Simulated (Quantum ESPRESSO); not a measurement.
# Angle-resolved view of monolayer T-ZrS2, strain +5 %, part 2 of 5

How far below the vacuum do the levels of monolayer T-ZrS2, strain +5 % lie, and where along the normal do they sit?

Quantum ESPRESSO 7.5; DFT, PBEsol, plane waves, ultrasoft GBRV pseudopotentials, scalar-relativistic.

So far. Step 2 (The crystal that the slab is cut from): At this level the gap is 0.73 eV on the k-mesh of the self-consistent run, which can miss the band edges.

### Step 3. Relaxation

System of this step: ZrS2. The cell holds 3 atoms: 2 S and 1 Zr. Cell: a = 3.811 Å, b = 3.811 Å, c = 17.916 Å, α = 90.0°, β = 90.0°, γ = 120.0°. It derives from ZrS2. How the cell was made: sheets cut from a layered crystal; 1 sheet; biaxial strain (%): 5. Regions: L1, 1 atom (1 S); L2, 1 atom (1 Zr); L3, 1 atom (1 S). Vacuum lies along c.

Levels and vacuum steps follow bond lengths, so the atoms are relaxed first. A dispersion term is on.

The input, relax.in:

```
&control
  calculation = 'relax'
  prefix = 'pes'
  outdir = './tmp'
  pseudo_dir = './pp'
  tprnfor = .true.
  nstep = 45
  forc_conv_thr = 0.00117
/
&system
  ibrav = 0
  nat = 3
  ntyp = 2
  ecutwfc = 40.0
  ecutrho = 200.0
  occupations = 'smearing'
  nbnd = 20
  smearing = 'fd'
  degauss = 0.00147
  vdw_corr = 'dft-d3'
  dftd3_version = 4
/
&electrons
  conv_thr = 1.8e-08
  mixing_beta = 0.3
  electron_maxstep = 120
  mixing_mode = 'local-TF'
/
&ions
/
ATOMIC_SPECIES
S 32.0600 s_pbesol_v1.4.uspp.F.UPF
Zr 91.2240 zr_pbesol_v1.uspp.F.UPF
CELL_PARAMETERS angstrom
 3.811498993 0.000000000 0.000000000
 -1.905749496 3.300854954 0.000000000
 0.000000000 0.000000000 17.915640000
ATOMIC_POSITIONS crystal
S 0.333333333 0.666666667 0.581371360
Zr 0.000000000 0.000000000 0.500000000
S 0.666666667 0.333333333 0.418628640
K_POINTS automatic
6 6 1 0 0 0
```

Run with:

```
> OMP_NUM_THREADS=1 mpirun -n 4 pw.x -nk 4 -in relax.in > relax.out
```

Output:

```text
[banner, memory and clock lines left out]
Program PWSCF v.7.5 starts

          URL

     Message from routine setup:
     using ibrav=0 with symmetry is DISCOURAGED, use correct ibrav instead

     G-vector sticks info

     bravais-lattice index     =            0
     lattice parameter (alat)  =       7.2027  a.u.
     unit-cell volume          =    1521.0769 (a.u.)^3
     number of atoms/cell      =            3
     number of atomic types    =            2
     number of electrons       =        24.00
     number of Kohn-Sham states=           20
     kinetic-energy cutoff     =      40.0000  Ry
     charge density cutoff     =     200.0000  Ry
     scf convergence threshold =      1.8E-08
     mixing beta               =       0.3000
     number of iterations used =            8  local-TF  mixing
     energy convergence thresh.=      1.0E-04
     force convergence thresh. =      1.2E-03
     Exchange-correlation= SLA  PW   PSX  PSC
                           (   1   4  10   8   0   0   0)
     nstep                     =           45

     celldm(1)=   7.202689  celldm(2)=   0.000000  celldm(3)=   0.000000
     celldm(4)=   0.000000  celldm(5)=   0.000000  celldm(6)=   0.000000

     crystal axes: (cart. coord. in units of alat)
               a(1) = (   1.000000   0.000000   0.000000 )
               a(2) = (  -0.500000   0.866025   0.000000 )
               a(3) = (   0.000000   0.000000   4.700418 )

     reciprocal axes: (cart. coord. in units 2 pi/alat)
               b(1) = (  1.000000  0.577350 -0.000000 )
               b(2) = (  0.000000  1.154701  0.000000 )
               b(3) = (  0.000000 -0.000000  0.212747 )

     PseudoPot. # 1 for S  read from file:
     ./pp/s_pbesol_v1.4.uspp.F.UPF
     Pseudo is Ultrasoft + core correction, Zval =  6.0
     Generated by new atomic code, or converted to UPF format
     Using radial grid of  907 points,  6 beta functions with:
                l(1) =   0
                l(2) =   0
                l(3) =   1
                l(4) =   1
                l(5) =   2
                l(6) =   2
     Q(r) pseudized with  8 coefficients,  rinner =    1.300   1.300   1.300
                                                       1.300   1.300

     PseudoPot. # 2 for Zr read from file:
     ./pp/zr_pbesol_v1.uspp.F.UPF
     Pseudo is Ultrasoft + core correction, Zval = 12.0
     Generated by new atomic code, or converted to UPF format
     Using radial grid of  887 points,  6 beta functions with:
                l(1) =   0
                l(2) =   0
                l(3) =   1
                l(4) =   1
                l(5) =   2
                l(6) =   2
     Q(r) pseudized with  6 coefficients,  rinner =    1.200   1.200   1.200
                                                       1.200   1.200

     atomic species   valence    mass     pseudopotential
     S                 6.00    32.06000     S ( 1.00)
     Zr               12.00    91.22400     Zr( 1.00)

     12 Sym. Ops., with inversion, found

   Cartesian axes

     site n.     atom                  positions (alat units)
         1        S      tau(   1) = (  -0.0000000   0.5773503   2.7326886  )
         2        Zr     tau(   2) = (   0.0000000   0.0000000   2.3502092  )
         3        S      tau(   3) = (   0.5000000   0.2886751   1.9677298  )

     DFT-D3 Dispersion Correction (3-body terms):
       Reference C6 values for interpolation:

         atom   Coordination number   C6
         S          0.000           268.01
         S          0.995           261.99
         S          1.990           251.62
         Zr         0.000          3645.44
         Zr         1.935          1137.36
         Zr         3.911           917.38

       Values used:

         atom   Coordination number  R0_AB[au]  C6      C8
         S          3.050            3.128    251.62  12327.26
         Zr         8.232            3.836    917.38 152111.45
         S          3.050            3.128    251.62  12327.26

         Molecular C6 ( Ry / a.u.^6 ) =      3828.54

     number of k points=     7  Fermi-Dirac smearing, width (Ry)=  0.0015
                       cart. coord. in units 2pi/alat
        k(    1) = (   0.0000000   0.0000000   0.0000000), wk =   0.0555556
        k(    2) = (   0.0000000   0.1924501   0.0000000), wk =   0.3333333
        k(    3) = (   0.0000000   0.3849002   0.0000000), wk =   0.3333333
        k(    4) = (   0.0000000  -0.5773503   0.0000000), wk =   0.1666667
        k(    5) = (   0.1666667   0.2886751   0.0000000), wk =   0.3333333
        k(    6) = (   0.1666667   0.4811252   0.0000000), wk =   0.6666667
        k(    7) = (   0.3333333   0.5773503   0.0000000), wk =   0.1111111

     Dense  grid:    72597 G-vectors     FFT dimensions: (  36,  36, 160)

     Smooth grid:    52115 G-vectors     FFT dimensions: (  30,  30, 144)

     Initial potential from superposition of free atoms

     starting charge      23.9980, renormalised to      24.0000

     negative rho (up, down):  5.907E-02 0.000E+00
     Starting wfcs are   21 randomized atomic wfcs

     per-process dynamical memory:    60.7 Mb

     Self-consistent Calculation

     iteration #  1     ecut=    40.00 Ry     beta= 0.30
     Davidson diagonalization with overlap
     ethr =  1.00E-02,  avg # of iterations =  5.6

     Threshold (ethr) on eigenvalues was too large:
     Diagonalizing with lowered threshold

     Davidson diagonalization with overlap
     ethr =  9.64E-04,  avg # of iterations =  1.3

     negative rho (up, down):  5.866E-02 0.000E+00

     total energy              =    -147.54796845 Ry
     estimated scf accuracy    <       0.23063658 Ry

     iteration #  2     ecut=    40.00 Ry     beta= 0.30
     Davidson diagonalization with overlap
     ethr =  9.61E-04,  avg # of iterations =  1.0

     negative rho (up, down):  5.908E-02 0.000E+00

     total energy              =    -147.49948824 Ry
     estimated scf accuracy    <       0.12072405 Ry

     iteration #  3     ecut=    40.00 Ry     beta= 0.30
     Davidson diagonalization with overlap
     ethr =  5.03E-04,  avg # of iterations =  2.9

     negative rho (up, down):  6.071E-02 0.000E+00

     total energy              =    -147.51848429 Ry
     estimated scf accuracy    <       0.00988607 Ry

     iteration #  4     ecut=    40.00 Ry     beta= 0.30
     Davidson diagonalization with overlap
     ethr =  4.12E-05,  avg # of iterations =  8.0

     negative rho (up, down):  6.211E-02 0.000E+00

     total energy              =    -147.51754215 Ry
     estimated scf accuracy    <       0.00638514 Ry

[...]
iteration #  9     ecut=    40.00 Ry     beta= 0.30
[...]
total energy              =    -147.52606049 Ry
     estimated scf accuracy    <       0.00000004 Ry

     iteration # 10     ecut=    40.00 Ry     beta= 0.30
     Davidson diagonalization with overlap
     ethr =  1.83E-10,  avg # of iterations =  2.1

[...]
End of self-consistent calculation

[...]
k = 0.0000-0.5774 0.0000 (  6512 PWs)   bands (ev):

[...]
k = 0.1667 0.4811 0.0000 (  6493 PWs)   bands (ev):

[...]
k = 0.3333 0.5774 0.0000 (  6543 PWs)   bands (ev):

[...]
2.6654   6.3383   6.4812   6.4812

     the Fermi energy is    -1.5114 ev

!    total energy              =    -147.52606049 Ry
     estimated scf accuracy    <          4.4E-10 Ry
     smearing contrib. (-TS)   =      -0.00000000 Ry
     internal energy E=F+TS    =    -147.52606049 Ry

     The total energy is F=E-TS. E is the sum of the following terms:
     one-electron contribution =    -588.44631149 Ry
     hartree contribution      =     294.14919797 Ry
     xc contribution           =     -34.29295462 Ry
     ewald contribution        =     181.10374574 Ry
     DFT-D3 Dispersion         =      -0.03973810 Ry

     convergence has been achieved in  10 iterations

[...]
Forces acting on atoms (cartesian axes, Ry/au):

     atom    1 type  1   force =     0.00000000    0.00000000    0.00016640
     atom    2 type  2   force =     0.00000000    0.00000000    0.00000000
     atom    3 type  1   force =    -0.00000000    0.00000000   -0.00016640

     Total force =     0.000235     Total SCF correction =     0.000033
     SCF correction compared to forces is large: reduce conv_thr to get better values
     Energy error            =      6.2E-04 Ry
     Gradient error          =      1.7E-04 Ry/Bohr

     number of scf cycles    =   5
     number of bfgs steps    =   4

     energy             old  =    -147.5254440747 Ry
     energy             new  =    -147.5260604946 Ry

     CASE: energy            _new < energy            _old

     new trust radius        =       0.0008518076 bohr
     new conv_thr            =       0.0000000002 Ry

ATOMIC_POSITIONS (crystal)
S                0.3333333330        0.6666666670        0.5755789932
Zr              -0.0000000000       -0.0000000000        0.5000000000
S                0.6666666670        0.3333333330        0.4244210068

     XML data file
     NEW-OLD atomic charge density approx. for the potential

     negative rho (up, down):  6.189E-02 0.000E+00

     per-process dynamical memory:    64.7 Mb

     Self-consistent Calculation

     iteration #  1     ecut=    40.00 Ry     beta= 0.30
     Davidson diagonalization with overlap
     ethr =  1.00E-06,  avg # of iterations =  2.0

     Threshold (ethr) on eigenvalues was too large:
     Diagonalizing with lowered threshold

     Davidson diagonalization with overlap
     ethr =  4.07E-10,  avg # of iterations =  5.0

     negative rho (up, down):  6.189E-02 0.000E+00

     total energy              =    -147.52606059 Ry
     estimated scf accuracy    <       0.00000008 Ry

     iteration #  2     ecut=    40.00 Ry     beta= 0.30
     Davidson diagonalization with overlap
     ethr =  3.52E-10,  avg # of iterations =  1.1

     negative rho (up, down):  6.189E-02 0.000E+00

     total energy              =    -147.52606058 Ry
     estimated scf accuracy    <       0.00000005 Ry

     iteration #  3     ecut=    40.00 Ry     beta= 0.30
     Davidson diagonalization with overlap
     ethr =  1.88E-10,  avg # of iterations =  2.0

     negative rho (up, down):  6.189E-02 0.000E+00

     total energy              =    -147.52606058 Ry
     estimated scf accuracy    <          2.3E-09 Ry

     iteration #  4     ecut=    40.00 Ry     beta= 0.30
     Davidson diagonalization with overlap
     ethr =  9.38E-12,  avg # of iterations =  2.1

     negative rho (up, down):  6.189E-02 0.000E+00

     total energy              =    -147.52606058 Ry
     estimated scf accuracy    <          5.1E-10 Ry

     iteration #  5     ecut=    40.00 Ry     beta= 0.30
     Davidson diagonalization with overlap
     ethr =  2.13E-12,  avg # of iterations =  2.1

     negative rho (up, down):  6.189E-02 0.000E+00

     total energy              =    -147.52606058 Ry
     estimated scf accuracy    <          2.2E-10 Ry

     iteration #  6     ecut=    40.00 Ry     beta= 0.30
     Davidson diagonalization with overlap
     ethr =  9.29E-13,  avg # of iterations =  1.7

     negative rho (up, down):  6.189E-02 0.000E+00

     End of self-consistent calculation

          k = 0.0000 0.0000 0.0000 (  6519 PWs)   bands (ev):

[...]
2.9485   3.0417   3.4976   4.0653

          k = 0.0000 0.1925 0.0000 (  6503 PWs)   bands (ev):

[...]
2.7362   3.6844   4.2180   4.5165

          k = 0.0000 0.3849 0.0000 (  6492 PWs)   bands (ev):

[...]
2.8324   4.1651   5.1062   5.4354

          k = 0.0000-0.5774 0.0000 (  6512 PWs)   bands (ev):

   -51.3663 -29.5066 -29.4130 -29.3596 -13.8693 -13.4476  -6.5370  -5.0298
    -4.8613  -4.3373  -3.5863  -3.3823  -1.0042   0.5119   0.5788   3.1025
     3.5570   3.9798   4.7902   6.0207

          k = 0.1667 0.2887 0.0000 (  6483 PWs)   bands (ev):

   -51.3706 -29.4284 -29.4278 -29.3535 -14.0733 -13.5943  -5.6182  -5.4298
    -5.0250  -4.4087  -3.9162  -2.6893  -0.3685  -0.0370   0.7968   2.1069
     2.3653   4.6172   4.9170   5.4923

          k = 0.1667 0.4811 0.0000 (  6493 PWs)   bands (ev):

   -51.3663 -29.4818 -29.4136 -29.3844 -13.7690 -13.5577  -6.1232  -5.4305
    -4.7213  -4.2979  -4.1559  -3.3166  -0.5036   0.4523   0.5350   2.4195
     3.2353   4.9424   5.5790   5.9498

          k = 0.3333 0.5774 0.0000 (  6543 PWs)   bands (ev):

   -51.3649 -29.4474 -29.4474 -29.4089 -13.6041 -13.6041  -5.5720  -5.5720
    -5.5136  -4.0085  -4.0085  -3.8137  -0.4678   0.6133   0.6133   2.6645
     2.6645   6.3363   6.4802   6.4802

     the Fermi energy is    -1.5123 ev

!    total energy              =    -147.52606059 Ry
     estimated scf accuracy    <          8.7E-11 Ry
     smearing contrib. (-TS)   =      -0.00000000 Ry
     internal energy E=F+TS    =    -147.52606059 Ry

     The total energy is F=E-TS. E is the sum of the following terms:
     one-electron contribution =    -588.37755458 Ry
     hartree contribution      =     294.11458218 Ry
     xc contribution           =     -34.29246667 Ry
     ewald contribution        =     181.06911433 Ry
     DFT-D3 Dispersion         =      -0.03973585 Ry

     convergence has been achieved in   6 iterations

     negative rho (up, down):  6.189E-02 0.000E+00

     Forces acting on atoms (cartesian axes, Ry/au):

     atom    1 type  1   force =     0.00000000    0.00000000   -0.00003117
     atom    2 type  2   force =     0.00000000    0.00000000    0.00000000
     atom    3 type  1   force =     0.00000000    0.00000000    0.00003117

     Total force =     0.000044     Total SCF correction =     0.000005
     SCF correction compared to forces is large: reduce conv_thr to get better values
     Energy error            =      9.3E-08 Ry
     Gradient error          =      3.1E-05 Ry/Bohr

     bfgs converged in   6 scf cycles and   5 bfgs steps
     (criteria: energy <  1.0E-04 Ry, force <  1.2E-03 Ry/Bohr)

     End of BFGS Geometry Optimization

     Final energy             =    -147.5260605877 Ry

     File ./tmp/pes.bfgs deleted, as requested
Begin final coordinates

ATOMIC_POSITIONS (crystal)
S                0.3333333330        0.6666666670        0.5755789932
Zr              -0.0000000000       -0.0000000000        0.5000000000
S                0.6666666670        0.3333333330        0.4244210068
End final coordinates

     XML data file, charge density, pseudopotentials, collected wavefunctions

                                        0.00s GPU  (     503 calls)
```

Wall time 1.9 min (4 MPI ranks of Arm Neoverse N1, shared host).

Step by step:

```
step  energy less that of the first step (eV)  largest force (eV/Å)
   1                                   0.0000                0.9609
   2                                  -0.0345                0.7839
   3                                  -0.0644                0.5861
   4                                  -0.0927                0.2811
   5                                  -0.1011                0.0043
   6                                  -0.1011                0.0008
```

The atoms that moved most (Å):

```
atom     dx     dy      dz  length
  S1  0.000  0.000  -0.104   0.104
  S3  0.000  0.000   0.104   0.104
```

The relaxed structure:

```cif
data_structure
_symmetry_space_group_name_H-M 'P 1'
_symmetry_Int_Tables_number 1
_cell_length_a 3.8115
_cell_length_b 3.8115
_cell_length_c 17.9156
_cell_angle_alpha 90.000
_cell_angle_beta 90.000
_cell_angle_gamma 120.000
_cell_volume 225.40
loop_
_atom_site_label
_atom_site_type_symbol
_atom_site_fract_x
_atom_site_fract_y
_atom_site_fract_z
_atom_site_occupancy
S1 S 0.33333 0.66667 0.57558 1
Zr2 Zr 0.00000 0.00000 0.50000 1
S3 S 0.66667 0.33333 0.42442 1
```

Numbers from this step:

- free energy: -2007.1943 eV
- Fermi energy: -1.512 eV
- gap on the k-mesh: 1.569 eV

The relaxation ends 34 meV an atom lower, with a largest force of 8.0e-4 eV/Å.

(Continued in part 3 of 5.)

[Logs are printed without paths, hosts, clocks, repeated set-up lines and the standing remarks that a program may print on its own settings, such as how far it seeks lower states.]

[Hosts, paths, dates, database ids (printed as entryN), source tags and the programs' standing remarks are cut or masked in the printed files.]

[Maps of the electrostatic potential energy from the unnamed code leave out the sawtooth potential of an applied field or a dipole correction, so their vacuum need not be flat; work functions include it.]
